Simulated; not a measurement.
# ZrSe2 (model structure) sheet: optical absorption

Aim: how much light one layer of ZrSe2 (model structure) absorbs, and at which energies. The structure is a model built here, which may or may not match a known phase.

Program: an electronic-structure code. Level of theory: DFT, PBE, plane-wave PAW, default files, scalar-relativistic, independent-particle optical response without local fields. Results are calculated unless marked as measured.

Most raw output is cut from this account.

### 1. The structure

The cell holds 3 atoms: 1 Zr and 2 Se. Its edges and angles: a = 3.655 Å, b = 3.655 Å, c = 30.136 Å, α = 90.0°, β = 90.0°, γ = 120.0°. All Ti replaced by Zr in a single layer of TiSe2. Vacuum lies along c. The height across the vacuum is the one that the program set for its solve, not the one typed.

### 2. Relaxation

Spectra hang on bond lengths, so the cell is first brought to its minimum.

This step: DFT, PBE, plane-wave PAW, default files, scalar-relativistic, relaxation.

File input.yaml:

```yaml
crystal:
  lattice:
    - [3.65534, 0.0, 0.0]
    - [-1.82767, 3.1656173, 0.0]
    - [0.0, 0.0, 19.0644416]
  atoms:
    - { symbol: Zr, position: [0.33333333, 0.66666667, 0.5] }
    - { symbol: Se, position: [0.0, 0.0, 0.58308312] }
    - { symbol: Se, position: [0.66666667, 0.33333333, 0.41691688] }
  periodic: [true, true, false]
kpoints:
  mp_grid: { grid: [8, 8, 1] }
scf:
  occupations: { method: fermi_dirac, width: 0.05 }
hamiltonian:
  xc: pbe
  pseudopotentials: { kind: paw }
output:
  forces: true
  stress: true
relax:
  f_tol: 0.02
  max_steps: 50
  cell: {}
```

On the command line:

```
$ dft run input.yaml --threads 4 --pin off --max-ram 8192MiB --backend cpu --events-out ev --progress --plain --runs-dir out
```

Wall time 5.4 s (4 threads of AMD EPYC 9R45, shared host); peak memory 0.79 GiB; 17 s of CPU time.

With the open boundary the program solves in a cell lengthened to 30.1 Å along the normal; volumes below are of that cell.

The steps of the relaxation:

```csv
step,energy less that of the first step (eV),largest force component (eV/Å),volume (Å³)
1,0.0000,0.7093,348.71
2,-0.0388,0.9389,374.39
3,-0.1339,0.0038,382.47
4,-0.1371,0.0036,377.60
5,-0.1371,0.0002,377.05
6*,-0.1378,0.0003,377.05
```

Relaxation steps marked * repeat the geometry before them on a plane-wave basis chosen anew for their cell, so energy and pressure can jump there.

The run keeps the 12 symmetry operations that it works with, so distortions that break them were not tested.

```csv
cell as run,before,after,change
a (Å),3.655,3.801,+4.0 %
b (Å),3.655,3.801,+4.0 %
```

The relaxed structure:

```xyz
3
Lattice="3.8010 0.0000 0.0000 -1.9005 3.2917 0.0000 0.0000 0.0000 30.1357" Properties=species:S:1:pos:R:3
Zr    0.0000    2.1945    9.5322
Se    0.0000    0.0000   11.1132
Se    1.9005    1.0972    7.9512
```

The relaxation ends with a largest force component of 3.0e-4 eV/Å.

### 3. Ground state and bands

The self-consistent density comes first; it also tells whether there is a gap, which decides the occupations and the need for a Drude term.

This step: DFT, PBE, plane-wave PAW, default files, scalar-relativistic, ground state.

The cell differs from the one that the last finished run ended in (c 30.136 → 18.160 Å).

File input.yaml:

```yaml
crystal:
  lattice:
    - [3.8009539186, 0.0, 0.0]
    - [-1.9004769593, 3.2917226521, 0.0]
    - [0.0, 0.0, 18.16]
  atoms:
    - { symbol: Zr, position: [0.3333333333, 0.6666666667, 0.5] }
    - { symbol: Se, position: [0.0, 0.0, 0.5870583617] }
    - { symbol: Se, position: [0.6666666667, 0.3333333333, 0.4129416383] }
kpoints:
  mp_grid: { grid: [8, 8, 1] }
  band_path:
    path:
      - [0.0, 0.0, 0.0]
      - [0.5, 0.0, 0.0]
      - [0.33333333, 0.33333333, 0.0]
      - [0.0, 0.0, 0.0]
    npoints: 20
scf:
  occupations: { method: fermi_dirac, width: 0.05 }
  n_extra_bands: 7
hamiltonian:
  xc: pbe
  pseudopotentials: { kind: paw }
output:
  forces: true
  stress: true
  populations: true
  write_bands: true
```

The job ended after 2.2 s (4 threads; peak memory 0.66 GiB; 5.5 s of CPU time).

Read-outs, printed or worked out from the files:

| Property | Result |
| --- | --- |
| free energy | -15126.0586 eV |
| Fermi energy | -0.5336 eV |
| gap by band count | 0.5072 eV |
| electrons | 44 |
| symmetry operations | 12 |
| gap on the path | 0.5072 eV |
| least direct gap on the path | 1.126 eV |

There is a gap, 0.51 eV on the path, so no carriers' term is needed.

Electronic bands along the path, in eV, zero at the Fermi level; v1 is the highest filled band, c1 the lowest empty one:

```csv
point,v4,v3,v2,v1,c1,c2,c3,c4
Γ,-2.72,-1.34,-0.24,-0.24,0.89,0.89,1.48,4.25
halfway,-2.71,-2.55,-1.18,-1.00,0.64,1.98,2.23,3.44
M,-2.73,-2.65,-1.71,-1.28,0.27,2.35,2.70,4.50
halfway,-2.68,-2.57,-2.27,-1.78,1.02,2.33,2.44,3.92
K,-3.62,-2.32,-2.32,-2.18,1.61,2.19,2.19,4.15
halfway,-3.01,-2.31,-1.93,-1.03,1.19,1.57,2.51,3.51
Γ,-2.72,-1.34,-0.24,-0.24,0.89,0.89,1.48,4.25
```

### 4. Spectrum

The spectrum is a sum over vertical transitions between filled and empty bands at the fixed density, so many empty bands are needed.

This step: DFT, PBE, plane-wave PAW, default files, scalar-relativistic, independent-particle optical response without local fields.

input.yaml, the sections that differ from step 3:

```yaml
kpoints:
  mp_grid: { grid: [8, 8, 1] }
scf:
  occupations: { method: fixed }
output:
  optics:
    e_range: [0, 20]
    de: 0.05
    sigma: 0.1
    nscf_kmesh: { grid: [15, 15, 1] }
    bands: { spectra_wanted_up_to: 20 }
# crystal, hamiltonian: as in step 3
```

Elapsed: 14 s, on 4 threads; peak memory 1.5 GiB; 52 s of CPU time.

This step gave:

```
static polarisability along x                         : 7.584 Å
onset (0.5 % absorbance, or the direct gap if higher) : 1.126 eV
strongest absorbance peak                             : 1.796 eV
peak absorbance                                       : 19.52 %
least direct gap on the mesh                          : 1.126 eV
bands summed                                          : 96
spectra valid up to                                   : 25.92 eV
program's estimate of the k-sum error in Im epsilon   : 0.06 %
electrons in the f-sum                                : 22.88
```

The absorbance of the free sheet, E ∥ x or y has structure finer than the step of the table below, so its rows give means over 0.5 eV, whole bins alone (the curve runs from 0 to 20 eV). Peaks (eV: height): 1.80: 19.5, 4.35: 16.5, 5.70: 16.1, 8.30: 13.6, 9.45: 11.4, 11.15: 10.6, 11.95: 9.98.

Table of absorbance of the free sheet, E ∥ x or y by photon energy; means over each step:

```csv
photon energy (eV),"absorbance of the free sheet, E ∥ x or y (%)"
0.5,0
1.0,0.883
1.5,9.00
2.0,12.4
2.5,3.83
3.0,2.47
3.5,5.30
4.0,8.32
4.5,14.9
5.0,15.5
5.5,14.6
6.0,12.0
6.5,6.89
7.0,6.78
7.5,7.16
8.0,8.97
8.5,10.3
9.0,8.48
9.5,9.93
10.0,8.05
10.5,6.88
11.0,9.45
11.5,8.01
12.0,9.18
12.5,7.11
13.0,6.73
13.5,5.01
14.0,4.66
14.5,5.55
15.0,4.09
15.5,2.38
16.0,2.68
16.5,2.70
17.0,1.89
17.5,1.94
18.0,1.94
18.5,1.68
19.0,1.37
19.5,1.27
```

The Im polarisability per area, E ∥ x or y has structure finer than the step of the table below, so its rows give means over 0.5 eV, whole bins alone (the curve runs from 0 to 20 eV). Peaks (eV: height): 1.80: 21.5, 4.35: 7.21.

Table of Im polarisability per area, E ∥ x or y by photon energy; means over each step:

```csv
photon energy (eV),"Im polarisability per area, E ∥ x or y (Å)"
0.5,0
1.0,1.22
1.5,10.3
2.0,11.9
2.5,2.56
3.0,1.32
3.5,2.50
4.0,3.59
4.5,6.19
5.0,5.83
5.5,4.93
6.0,3.61
6.5,1.79
7.0,1.63
7.5,1.62
8.0,1.94
8.5,2.15
9.0,1.62
9.5,1.84
10.0,1.38
10.5,1.11
11.0,1.49
11.5,1.19
12.0,1.33
12.5,0.964
13.0,0.876
13.5,0.615
14.0,0.549
14.5,0.638
15.0,0.449
15.5,0.247
16.0,0.271
16.5,0.265
17.0,0.179
17.5,0.178
18.0,0.173
18.5,0.146
19.0,0.115
19.5,0.104
```

The Re polarisability per area, E ∥ x or y by photon energy:

```csv
photon energy (eV),"Re polarisability per area, E ∥ x or y (Å)"
0.0,7.58
0.5,8.10
1.0,11.3
1.5,15.9
2.0,-5.88
2.5,-1.23
3.0,1.64
3.5,3.73
4.0,2.82
4.5,1.82
5.0,0.413
5.5,-0.989
6.0,-2.24
6.5,-1.39
7.0,-0.362
7.5,-0.618
8.0,0.0127
8.5,-1.10
9.0,-0.607
9.5,-1.12
10.0,-0.915
10.5,-0.689
11.0,-0.514
11.5,-0.858
12.0,-1.04
12.5,-0.937
13.0,-1.09
13.5,-0.962
14.0,-0.793
14.5,-0.816
15.0,-0.926
15.5,-0.816
16.0,-0.648
16.5,-0.661
17.0,-0.599
17.5,-0.523
18.0,-0.509
18.5,-0.469
19.0,-0.434
19.5,-0.376
20.0,-0.339
```

### 5. Static response with local fields

A static field by perturbation theory: the induced potential is included, and the Born charges come with it.

This step: DFT, PBE, plane-wave PAW, default files, scalar-relativistic, static field response by perturbation theory with local fields.

input.yaml, the sections that differ from step 4:

```yaml
crystal:
  lattice:
    - [3.8009539186, 0.0, 0.0]
    - [-1.9004769593, 3.2917226521, 0.0]
    - [0.0, 0.0, 18.16]
  atoms:
    - { symbol: Zr, position: [0.3333333333, 0.6666666667, 0.5] }
    - { symbol: Se, position: [0.0, 0.0, 0.5870583617] }
    - { symbol: Se, position: [0.6666666667, 0.3333333333, 0.4129416383] }
  periodic: [true, true, false]
dielectric: {}
# kpoints, scf, hamiltonian: as in step 4
# output: removed
```

The job ended after 23 s (4 threads; peak memory 1.6 GiB).

Read-outs, printed or worked out from the files:

```
static polarisability along x : 7.147 Å
```

Polarisability per area with local fields (Å):

```
7.15 0.00 0.00
0.00 7.15 0.00
0.00 0.00 0.42
```

Diagonal elements. Born, by row:

```csv
atom,Z*xx (e),Z*yy (e),Z*zz (e)
Zr1,7.578,7.578,0.326
Se2,-3.789,-3.789,-0.163
Se3,-3.789,-3.789,-0.163
```

The principal values of the polarisability per area with local fields are 0.42, 7.15 and 7.15 Å.

### 6. What came out

| Item | Value |
| --- | --- |
| gap on the path | 0.507 eV |
| least direct gap on the path | 1.13 eV |
| static polarisability along x | 7.58 Å |
| onset (0.5 % absorbance, or the direct gap if higher) | 1.13 eV |
| strongest absorbance peak | 1.80 eV |
| peak absorbance | 19.5 % |
| static polarisability along x (static response with local fields) | 7.15 Å |

What this shows: At this level (PBE, independent particles) the ZrSe2 sheet has a static in-plane polarisability of 7.58 Å (7.15 Å with local fields) and absorbs 5.8 % of green light at normal incidence. The gap is indirect (0.51 eV), so absorption without phonons can begin only at the direct gap of 1.13 eV. Lines 0.1 eV wide carry a tail of absorption under the direct gap, past the threshold already at 1.05 eV. In the base run the highest peak of the absorbance is 19.5 % of normally incident light, at 1.80 eV (E ∥ x, up to 20 eV). With local fields and the functional's kernel the static response is 7.15 against 7.58 for independent particles (-6 %). In the base spectrum excitons and phonon-assisted transitions are missing, and so are local fields; PBE gaps are as a rule too small, which pulls the onset down and the polarisability up. In the base run ε includes the program's bounded estimate of what the bands above those summed add. In the base run the cell is 18.2 Å high, and the in-plane polarisability is (ε − 1) times that height over 4π; a run in another cell uses its own height.

[Logs are printed without paths, hosts, clocks, repeated set-up lines and the standing remarks that a program may print on its own settings, such as how far it seeks lower states.]

[Hosts, paths, dates, database ids (printed as entryN), source tags and the programs' standing remarks are cut or masked in the printed files.]
